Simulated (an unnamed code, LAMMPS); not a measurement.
**Amorphous Zn12Cd27Se39 (78 atoms) in motion**

How do the atoms of amorphous Zn12Cd27Se39 (78 atoms) move, and what local order do they keep?

Method: Kohn-Sham DFT, PBE, PAW (set soft_2, large core), plane waves, in the unnamed code.

Most raw output is cut from this account.

### 1. Set-up

The cell holds 78 atoms: 12 Zn, 27 Cd and 39 Se. Its edges and angles: a = 12.774 Å, b = 12.774 Å, c = 12.774 Å, α = 90.0°, β = 90.0°, γ = 90.0°. 78 atoms (12 Zn, 27 Cd, 39 Se) placed at random at 5.5 g/cm³, melted at 2500 K for 10 ps at fixed volume with the Stillinger-Weber II-VI potential (Zhou et al., Phys. Rev. B 88, 085309 (2013)). Quenched from 2500 K to 100 K at 50 K/ps and fixed volume, held 5 ps.

Before any run, some limits are plain. The quench rate of 50 K/ps is many orders above laboratory rates, so the cell is likely richer in defects and strain than a real sample. The network of bonds at the start is that of the classical potential that made the cell. Sampling is at Γ alone, for a cell whose shortest periodic width is 13 Å.

### 2. How the cell was made

A classical potential makes the cell.

This step: classical MD, Stillinger-Weber II-VI potential (Zhou et al., Phys. Rev. B 88, 085309 (2013)) (LAMMPS 22 Jul 2025 - Update 4).

File in.lmp:

```
# melt-quench of Zn12Cd27Se39
units metal
atom_style atomic
boundary p p p
region box block 0 12.7745 0 12.7745 0 12.7745
create_box 3 box
mass 1 65.3800   # Zn
mass 2 112.4140   # Cd
mass 3 78.9710   # Se
create_atoms 1 random 12 810214 NULL overlap 2.15 maxtry 2000
create_atoms 2 random 27 810221 NULL overlap 2.15 maxtry 2000
create_atoms 3 random 39 810228 NULL overlap 2.15 maxtry 2000
pair_style sw
pair_coeff * * CdTeZnSeHgS0.sw Zn Cd Se
neigh_modify delay 0 every 1 check yes
thermo_style custom step time temp pe press density
thermo_modify norm yes
timestep 0.001
thermo 100
min_style cg
minimize 1e-4 1e-4 200 2000
reset_timestep 0
velocity all create 2500 810215 mom yes dist gaussian
fix lim all nve/limit 0.05
fix lan all langevin 2500 2500 0.1 810216 zero yes
thermo 500
run 1000 post no
unfix lim
unfix lan
thermo 1666
fix md all nvt temp 2500 2500 0.1
run 10000 post no
unfix md
thermo 4800
fix md all nvt temp 2500 100 0.1
run 48000 post no
unfix md
thermo 2500
fix md all nvt temp 100 100 0.1
run 5000 post no
unfix md
write_dump all custom glass.dump id type xs ys zs modify sort id
```

The run is started by

```
$ lmp -in in.lmp -log none -nocite
```

### 3. Single point at the start

A single point comes first, to see the forces before anything moves.

File input.yaml:

```yaml
crystal:
  lattice:
    - [12.7745, 0.0, 0.0]
    - [0.0, 12.7745, 0.0]
    - [0.0, 0.0, 12.7745]
  atoms:
    - { symbol: Zn, position: [0.70353, 0.74701, 0.35747] }
    - { symbol: Zn, position: [0.53424, 0.34854, 0.87512] }
    - { symbol: Zn, position: [0.76329, 0.10207, 0.79228] }
    - { symbol: Zn, position: [0.5452, 0.06175, 0.2956] }
    - { symbol: Zn, position: [0.1958, 0.44164, 0.63768] }
    - { symbol: Zn, position: [0.01124, 0.30464, 0.89336] }
    - { symbol: Zn, position: [0.80886, 0.03765, 0.43263] }
    - { symbol: Zn, position: [0.51068, 0.04335, 0.974] }
[... 66 atom lines left out ...]
    - { symbol: Se, position: [0.61401, 0.52368, 0.9131] }
    - { symbol: Se, position: [0.16189, 0.73083, 0.42521] }
    - { symbol: Se, position: [0.97833, 0.88968, 0.18211] }
    - { symbol: Se, position: [0.05983, 0.8024, 0.95902] }
kpoints:
  mp_grid: { grid: [1, 1, 1] }
hamiltonian:
  xc: pbe
  pseudopotentials: { kind: paw, core: large }
scf:
  occupations: { method: gaussian, width: 0.05 }
output:
  forces: true
  stress: true
```

The run is started by

```
$ dft run input.yaml --threads 4 --pin off --max-ram 8192MiB --backend cpu --events-out ev --progress --plain --runs-dir out
```

Run time: 52 s. Hardware: 4 threads of Arm Neoverse V2, shared host; peak memory 3.1 GiB; 3.4 min of CPU time.

The program notes that potentials were chosen by core size.

Numbers from this run:

```
free energy            : -363276.8827 eV
free energy per atom   : -4657.3959 eV/atom
SCF cycles             : 23
pressure               : 1.064 GPa
r.m.s. force component : 0.3691 eV/Å
longest force          : 1.433 eV/Å
Fermi energy           : 6.916 eV
```

The r.m.s. force component of 0.37 eV/Å and the pressure of 1.1 GPa set the starting point.

Neighbours are counted within 3.23 Å (Se-Cd), 3.12 Å (Se-Zn).

Length of the force by element and coordination:

```tsv
element	coordination	atoms	mean length of the force (eV/Å)	spread	least	most
Cd	all	27	0.632	0.250	0.292	1.17
Cd	1	1	0.315	0	0.315	0.315
Cd	2	1	0.768	0	0.768	0.768
Cd	3	7	0.643	0.261	0.343	1.17
Cd	4	16	0.607	0.225	0.292	1.04
Cd	5	2	0.887	0.264	0.623	1.15
Se	all	39	0.602	0.265	0.0846	1.43
Se	2	2	0.942	0.0961	0.846	1.04
Se	3	9	0.452	0.257	0.0846	0.934
Se	4	26	0.621	0.252	0.239	1.43
Se	5	2	0.679	0.0977	0.582	0.777
Zn	all	12	0.428	0.171	0.0951	0.721
Zn	3	1	0.530	0	0.530	0.530
Zn	4	11	0.419	0.175	0.0951	0.721
```

### 4. Dynamics started at 900 K

A Nosé–Hoover thermostat steers the temperature while disturbing the dynamics little. The time step is 2.0 fs.

Edit input.yaml of step 3 so:

```diff
@@ -17 +17,8 @@
   stress: true
+md:
+  timestep: 2.0
+  n_steps: 57
+  ensemble: nvt_nose_hoover
+  temperature: 900
+  initial_velocities: maxwell_boltzmann
+  seed: 3379
```

Elapsed: 21 min, on 4 threads; peak memory 3.4 GiB.

The program notes that the SCF threshold is loose for the stress and it switched symmetry off.

The trajectory, sampled:

```tsv
time (fs)	T (K)	potential (meV/atom)	conserved (meV/atom)
0.0	900	0.0	0.00
8.0	874	3.3	0.00
16.0	822	10.1	0.01
22.0	774	16.3	0.02
30.0	714	24.1	0.03
38.0	677	29.5	0.03
46.0	667	31.5	0.03
54.0	680	30.9	0.02
60.0	698	29.6	0.02
68.0	727	27.6	0.02
76.0	757	25.9	0.01
84.0	782	25.0	0.01
92.0	795	25.7	0.01
98.0	793	27.7	0.01
106.0	776	32.3	0.02
114.0	754	37.4	0.02
```

Mean square displacement from the first frame to the last: Zn 0.16 Å², Cd 0.18 Å², Se 0.18 Å².

Mean square displacement against time lag:

```tsv
time lag (fs)	Cd (Å²)	Se (Å²)	Zn (Å²)
2.0	7.6e-5	9.6e-5	7.2e-5
4.0	3.0e-4	3.8e-4	2.9e-4
6.0	6.8e-4	8.6e-4	6.5e-4
8.0	0.00121	0.00152	0.00114
10.0	0.00189	0.00236	0.00178
12.0	0.00271	0.00339	0.00255
16.0	0.00479	0.00597	0.00448
18.0	0.00605	0.00751	0.00563
20.0	0.00744	0.00922	0.00691
22.0	0.00897	0.0111	0.00830
24.0	0.0106	0.0131	0.00981
26.0	0.0124	0.0153	0.0114
30.0	0.0164	0.02	0.0150
32.0	0.0186	0.0226	0.0169
34.0	0.0209	0.0253	0.0189
36.0	0.0233	0.0281	0.0210
38.0	0.0258	0.0310	0.0232
40.0	0.0285	0.0340	0.0255
44.0	0.0341	0.0403	0.0303
46.0	0.0370	0.0436	0.0328
48.0	0.0401	0.0470	0.0354
50.0	0.0433	0.0504	0.0381
52.0	0.0465	0.0540	0.0408
54.0	0.0499	0.0575	0.0436
58.0	0.0569	0.0649	0.0493
```

Over the second half of 114 fs the temperature averages 761 K, rising from about 713 to 770 K (means over the first and last quarter of that half). The conserved energy stays within 0.030 meV/atom, peak to peak. From first frame to last Cd has the largest mean square displacement, 0.18 Å² at the end; the farthest move is 1.02 Å. The mean temperature of 761 K lies well off the 900 K of the input, so the thermostat hasn't yet brought the run to equilibrium. The count of bonds goes from 146 in the first frame to 147 in the last, by one set of cutoffs: 6 pairs passed out of them and 7 came within. The run spans 0.11 ps, too short for its means to be equilibrium values.

### 5. Distances and neighbours late in the run

The g(r) is a mean over the second half; what follows it is taken at the last frame.

Bonds before and after, by the cutoffs listed below:

```tsv
pair	bonds before	bonds after	mean before (Å)	mean after (Å)	spread before (Å)	spread after (Å)
Se-Cd	99	101	2.714	2.768	0.143	0.177
Se-Zn	47	44	2.523	2.517	0.078	0.142
```

Density 5.50 g/cm³, 26.73 Å³ an atom.

Mean of 16 frames. g(r), total and by pair (bins of 0.2 Å):

```tsv
r (Å)	total	Se-Se	Se-Cd	Se-Zn	Cd-Cd	Cd-Zn	Zn-Zn
2.20	0.06	0.08	0.00	0.28	0.00	0.00	0.00
2.40	1.35	0.05	0.77	6.95	0.00	0.00	0.00
2.60	2.26	0.20	4.44	4.10	0.28	0.07	0.00
2.80	1.56	0.04	3.79	1.08	0.32	0.28	0.00
3.00	0.50	0.11	1.08	0.27	0.50	0.00	0.00
3.20	0.39	0.62	0.42	0.26	0.41	0.00	0.00
3.40	0.42	0.27	0.48	0.20	1.03	0.19	0.37
3.60	0.75	0.79	0.37	0.47	1.75	0.96	1.65
3.80	1.02	1.56	0.56	0.28	1.48	1.48	2.29
4.00	1.66	2.66	0.88	0.76	1.77	2.50	4.24
4.20	1.69	2.80	0.79	0.83	2.07	2.33	3.91
4.40	1.34	1.73	1.18	0.73	1.57	1.78	0.44
4.60	1.19	1.39	0.88	0.88	1.53	1.95	0.70
4.80	1.00	1.02	0.84	1.31	1.20	1.00	0.06
5.00	0.89	0.91	0.82	1.31	0.53	0.99	0.41
5.20	0.84	0.69	1.04	1.08	0.47	0.67	0.43
5.40	0.63	0.38	0.96	0.76	0.19	0.59	0.00
5.60	0.64	0.26	0.88	0.88	0.54	0.58	0.00
5.80	0.76	0.59	0.97	0.92	0.57	0.56	0.15
6.00	1.02	0.65	1.24	1.52	0.80	0.74	0.88
6.20	1.15	0.83	1.53	1.21	1.16	0.74	0.38
```

Bonds by pair of elements; cutoffs follow the first minimum of g(r), held within bounds set by covalent radii, and pairs that aren't listed don't count as bonded:

```tsv
pair A-B	cutoff (Å)	bonds	mean length (Å)	spread (Å)	shortest (Å)	B about A	A about B
Se-Se	2.71	2	2.41	0.204	2.21	0.103	0.103
Se-Cd	3.27	101	2.77	0.177	2.43	2.59	3.74
Se-Zn	2.98	44	2.52	0.142	2.28	1.13	3.67
```

How many atoms have how many bonded neighbours:

```tsv
element	mean	1	2	3	4	5
Cd	3.74	1	1	5	17	3
Se	3.82	0	0	10	26	3
Zn	3.67	0	0	4	8	0
```

Bond angles (no mean is given where the spread exceeds 20°):

```tsv
angle	count	mean (°)	spread (°)
Se-Cd-Se	148	-	-
Cd-Se-Cd	100	102	19.8
Cd-Se-Zn	87	113	18.5
Se-Zn-Se	60	110	11.5
Zn-Se-Zn	18	104	8.8
```

Bond length by coordination (bonds to H left out):

```tsv
element	coordination	atoms	mean bond length (Å)
Cd	1	1	3.00
Cd	2	1	2.73
Cd	3	5	2.68
Cd	4	17	2.77
Cd	5	3	2.85
Se	3	10	2.60
Se	4	26	2.69
Se	5	3	2.81
Zn	3	4	2.43
Zn	4	8	2.55
```

Rings of the network by King's shortest-path rule, up to 12 atoms, one path for each pair of neighbours; H, halogens, alkali and alkaline-earth atoms are left out, and the last column divides by all other atoms, bonded or not:

```tsv
ring size (atoms)	rings	per network atom
4	6	0.077
5	4	0.051
6	97	1.24
7	6	0.077
8	29	0.372
9	4	0.051
10	3	0.038
```

First main peaks of g(r), for some of the pairs, lie near 4.1 Å (Se-Se), 2.7 Å (Se-Cd), 2.5 Å (Se-Zn) and 4.0 Å (Cd-Zn). With the cutoffs above, 63 % of Cd atoms have 4, 67 % of Se atoms have 4 and 67 % of Zn atoms have 4 bonded neighbours. Rings of 6 atoms are the most common (65 % of those counted); sizes run from 4 to 10.

### 6. Single point at the last frame

The last frame is solved once more, with the analyses that the dynamics left out.

File input.yaml:

```yaml
crystal:
  lattice:
    - [12.7745, 0.0, 0.0]
    - [0.0, 12.7745, 0.0]
    - [0.0, 0.0, 12.7745]
  atoms:
    - { symbol: Zn, position: [0.70273, 0.7668, 0.36579] }
    - { symbol: Zn, position: [0.53018, 0.33352, 0.85547] }
    - { symbol: Zn, position: [0.74007, 0.1144, 0.77738] }
    - { symbol: Zn, position: [0.56466, 0.07167, 0.28526] }
    - { symbol: Zn, position: [0.19751, 0.40633, 0.62696] }
    - { symbol: Zn, position: [0.98243, 0.28752, 0.87986] }
    - { symbol: Zn, position: [0.82009, 0.99954, 0.4145] }
    - { symbol: Zn, position: [0.50011, 0.02509, 0.98607] }
[... 66 atom lines left out ...]
    - { symbol: Se, position: [0.59933, 0.51629, 0.90852] }
    - { symbol: Se, position: [0.17684, 0.77135, 0.41087] }
    - { symbol: Se, position: [0.00794, 0.89652, 0.19503] }
    - { symbol: Se, position: [0.04282, 0.78956, 0.97957] }
kpoints:
  mp_grid: { grid: [1, 1, 1] }
hamiltonian:
  xc: pbe
  pseudopotentials: { kind: paw, core: large }
scf:
  occupations: { method: gaussian, width: 0.05 }
output:
  forces: true
  stress: true
  populations: true
  dos:
    method: { smearing: { sigma: 0.15 } }
    de: 0.1
    projected: { site_lists: { Cd: [Cd], Se: [Se], Zn: [Zn] } }
  eigenvalues: true
  write_density: true
  write_potential: true
  volumetric_format: npy
```

Elapsed: 55 s, on 4 threads; peak memory 3.1 GiB.

Numbers from this run:

```yaml
free_energy: -363273.9652 eV
free_energy_per_atom: -4657.3585 eV/atom
scf_cycles: 15
pressure: 1.171 GPa
r_m_s_force_component: 0.5927 eV/Å
longest_force: 3.824 eV/Å
fermi_energy: 6.891 eV
levels_partly_filled_by_over_2_per_cent: 2
spilling_of_the_projection: 0.009104
```

Neighbours are counted within 2.71 Å (Se-Se), 3.27 Å (Se-Cd), 2.98 Å (Se-Zn), the cutoffs taken from the dynamics.

Length of the force by element and coordination:

```tsv
element	coordination	atoms	mean length of the force (eV/Å)	spread	least	most
Cd	all	27	0.849	0.364	0.368	1.66
Cd	1	1	0.561	0	0.561	0.561
Cd	2	1	0.774	0	0.774	0.774
Cd	3	5	0.729	0.237	0.45	1.03
Cd	4	17	0.936	0.402	0.368	1.66
Cd	5	3	0.675	0.243	0.378	0.972
Se	all	39	0.953	0.672	0.202	3.82
Se	3	10	1.12	0.674	0.598	3.05
Se	4	26	0.935	0.683	0.204	3.82
Se	5	3	0.556	0.259	0.202	0.812
Zn	all	12	0.604	0.380	0.187	1.56
Zn	3	4	0.469	0.216	0.187	0.792
Zn	4	8	0.671	0.424	0.226	1.56
```

Density of states as counts of states in windows of 1 eV (from the Fermi level), total and the larger projections:

```tsv
from (eV)	to (eV)	total	Cd d	Se p	Zn d	Cd s	Se s
-14	-13	24.0	0.8	0.3	0.2	1.7	19.8
-13	-12	47.8	2.1	0.6	0.5	1.6	41.9
-12	-11	2.2	0.1	0.2	0.0	0.0	1.8
-11	-10	0.0	0.0	0.0	0.0	0.0	0.0
-10	-9	16.0	15.3	0.4	0.0	0.1	0.1
-9	-8	250.8	241.7	5.0	0.9	0.6	2.3
-8	-7	56.3	3.6	1.9	50.1	0.2	0.3
-7	-6	67.0	0.5	1.7	63.9	0.2	0.5
-6	-5	23.0	0.7	13.6	0.8	4.2	0.7
-5	-4	38.2	0.9	24.5	0.8	7.3	1.5
-4	-3	39.0	0.8	30.2	0.6	4.2	1.2
-3	-2	54.3	1.1	47.2	0.8	1.8	0.6
-2	-1	61.0	1.2	53.8	0.8	1.7	0.5
-1	0	18.8	0.3	15.1	0.1	1.5	0.4
0	1	11.2	0.1	5.2	0.0	3.4	0.4
1	2	27.1	0.1	8.3	0.0	8.7	1.0
2	3	33.2	0.1	8.7	0.0	7.9	0.8
3	4	35.6	0.1	5.1	0.0	3.4	0.3
4	5	44.1	0.0	3.0	0.0	1.7	0.2
```

Between -26 and -14 eV lie 4 more states.

The stored curve holds about 702 of the 918 electrons; the rest, give or take the few that broadening carries across the Fermi level, lie in deeper levels below its range.

The levels nearest the highest filled one (over half full), pooled over k-points and spins:

```tsv
level less the highest filled one (eV)	occupation
-0.718	2
-0.644	2
-0.454	2
-0.344	2
-0.150	2
0	1.61
0.0612	0.386
0.366	0
0.558	0
0.729	0
0.923	0
0.994	0
```

Valence density in the ab plane at fractional z = 0.157, with atoms of Zn and Cd and Se within 0.2 Å of it. It is the smooth field of the valence electrons, not physical close to the nuclei.

Ten steps, logarithmic in the rise over the least value, from '0' (0 e/Å³) to '9' (24 e/Å³), each cell a mean:
```
211100011110000000000000001111000011
332100011222110000000000001221100123
232100012222221122110000012443101123
222100012212322478521000002343100112
111110012222212488521000001121100001
012332101111101233210000000122210000
024664200000000111000000001222321000
013553100000012342100000012321232100
001222110000026886310011112222322110
111122221000137997311134431112223443
311232232000014664211246642100137886
311232232100001111000124421000137997
101122221000000000000112110000013553
000011100000000000011232210000000110
000000000000000000112322321000000000
000000000000001343222322321100000000
000000000000013897311222211221000000
000000000000013686210011112222100000
000000000000011222100000001111112211
100001111000112221100000000001122332
100013554101222222100000000001122232
000137997311232122100000001111122322
000136886311122222100000011111111110
000012443100011110000000011211000000
```
Columns run along a (12.8 Å), rows up along b (12.8 Å). Atoms in or near the plane, at fractional coordinates: Zn at (0.47, 0.82), Zn at (0.45, 0.29), Cd at (0.19, 0.08), Cd at (0.44, 0.61), Cd at (0.94, 0.53), Se at (0.81, 0.68).

Electrostatic potential energy in the ab plane at fractional z = 0.157, with atoms of Zn and Cd and Se within 0.2 Å of it. With pseudopotentials it is smooth inside the atoms' cores, unlike the true potential.

Ten even steps from '0' (-57 eV) to '9' (11 eV), each cell a mean:
```
889999999999999999999999999999999999
237999999878999999999999999888999984
016999996101699877899999998667899971
568999995000488533479999998767899986
999999998545898533479999999888999999
998778999999999866799999999988899999
986556899999999999999999999621269999
987667899999998778999999998300048999
998888999999976555799998899621378999
899976789999975445799876678988887667
799720048999987666899865568999975445
799710038999999889999876678999875445
899975589999999999999998899999987667
999999999999999999999756899999999999
999999999999999999997100389999999999
999999999999997656887200489999999999
999999999999985323689867888888999999
999999999999996434699999998778999999
999999999999998878999999998888998889
999999999999987789999999999999863248
999987667899851027999999999999840017
999975445799830005999999999999975468
999975445799974358999999999899999999
999997777899999999999999999899999999
```
Columns run along a (12.8 Å; values clipped at the 3rd and 97th percentile), rows up along b (12.8 Å). Atoms in or near the plane, at fractional coordinates: Zn at (0.47, 0.82), Zn at (0.45, 0.29), Cd at (0.19, 0.08), Cd at (0.44, 0.61), Cd at (0.94, 0.53), Se at (0.81, 0.68).

Within 0.4 eV of the Fermi level the largest share is Se p (74 % of the projected weight).

The surroundings of Cd33, which has 3 bonded neighbours where the commonest count for Cd is 4, nearest first, numbered as they follow in the input and with coordinates relative to it.

```tsv
atom	x	y	z	distance (Å)	bonds	Fx	Fy	Fz (eV/Å)
Cd33	0.00	0.00	0.00	0.00	3	0.15	-0.72	-0.72
Se78	0.18	1.79	1.78	2.53	4	0.01	0.43	-0.34
Se53	-1.41	0.44	-2.34	2.77	4	-0.13	-0.05	0.57
Se73	0.92	-2.59	-0.59	2.81	4	0.12	0.10	0.44
Cd30	-3.07	-1.36	-0.11	3.36	3	0.03	-0.03	-0.50
Cd27	2.64	0.88	-2.13	3.51	2	0.05	-0.68	0.37
Cd37	2.83	-1.67	1.26	3.52	4	-0.53	-0.03	-0.42
Cd17	-2.87	2.02	-0.82	3.61	3	-0.44	-0.35	-0.80
Se71	-1.87	-2.87	1.61	3.79	4	0.15	-0.22	1.36
Se60	3.71	0.63	0.54	3.81	4	0.69	-0.22	-0.64
Zn12	-0.42	3.87	0.46	3.92	4	-0.95	-0.03	1.24
```

The column of bonds counts only the pairs Se-Se within 2.71 Å, Se-Cd within 3.27 Å, Se-Zn within 2.98 Å; other neighbours, such as metal atoms beside each other in a compound, aren't counted, and periodic images can show an atom twice.

### 7. What came out

* mean temperature, second half: 760.8 K
* temperature swing, second half: 31.41 K
* mean pressure, second half: 1.66 GPa
* slope of the conserved energy against time, by least squares: 0.0049 meV/atom/ps
* free energy per atom: -4657.3585 eV/atom
* pressure: 1.171 GPa
* r.m.s. force component: 0.5927 eV/Å
* wall time of the 3 DFT runs: 23 min

**Reading.** Over the second half of 114 fs the temperature averages 761 K, rising from about 713 to 770 K (means over the first and last quarter of that half). The conserved energy stays within 0.030 meV/atom, peak to peak. The mean temperature of 761 K lies well off the 900 K of the input, so the thermostat hasn't yet brought the run to equilibrium. The count of bonds goes from 146 in the first frame to 147 in the last, by one set of cutoffs: 6 pairs passed out of them and 7 came within. The run spans 0.11 ps, too short for its means to be equilibrium values. With the cutoffs above, 63 % of Cd atoms have 4, 67 % of Se atoms have 4 and 67 % of Zn atoms have 4 bonded neighbours. Counting bands leaves a spacing of only 0.061 eV (at Γ alone), which the smearing bridges: 2 levels are partly filled by over 2 %, so a gap, if any, is small at this level.

What to keep in mind: The starting topology of bonds comes from the classical model; in DFT 6 of its 146 bonded pairs passed out of the cutoffs and 7 came within them. The pressure of a single frame lacks the kinetic term, about 0.39 GPa here.

[Logs are printed without paths, hosts, clocks, repeated set-up lines and the standing remarks that a program may print on its own settings, such as how far it seeks lower states.]

[Hosts, paths, dates, database ids (printed as entryN), source tags and the programs' standing remarks are cut or masked in the printed files.]
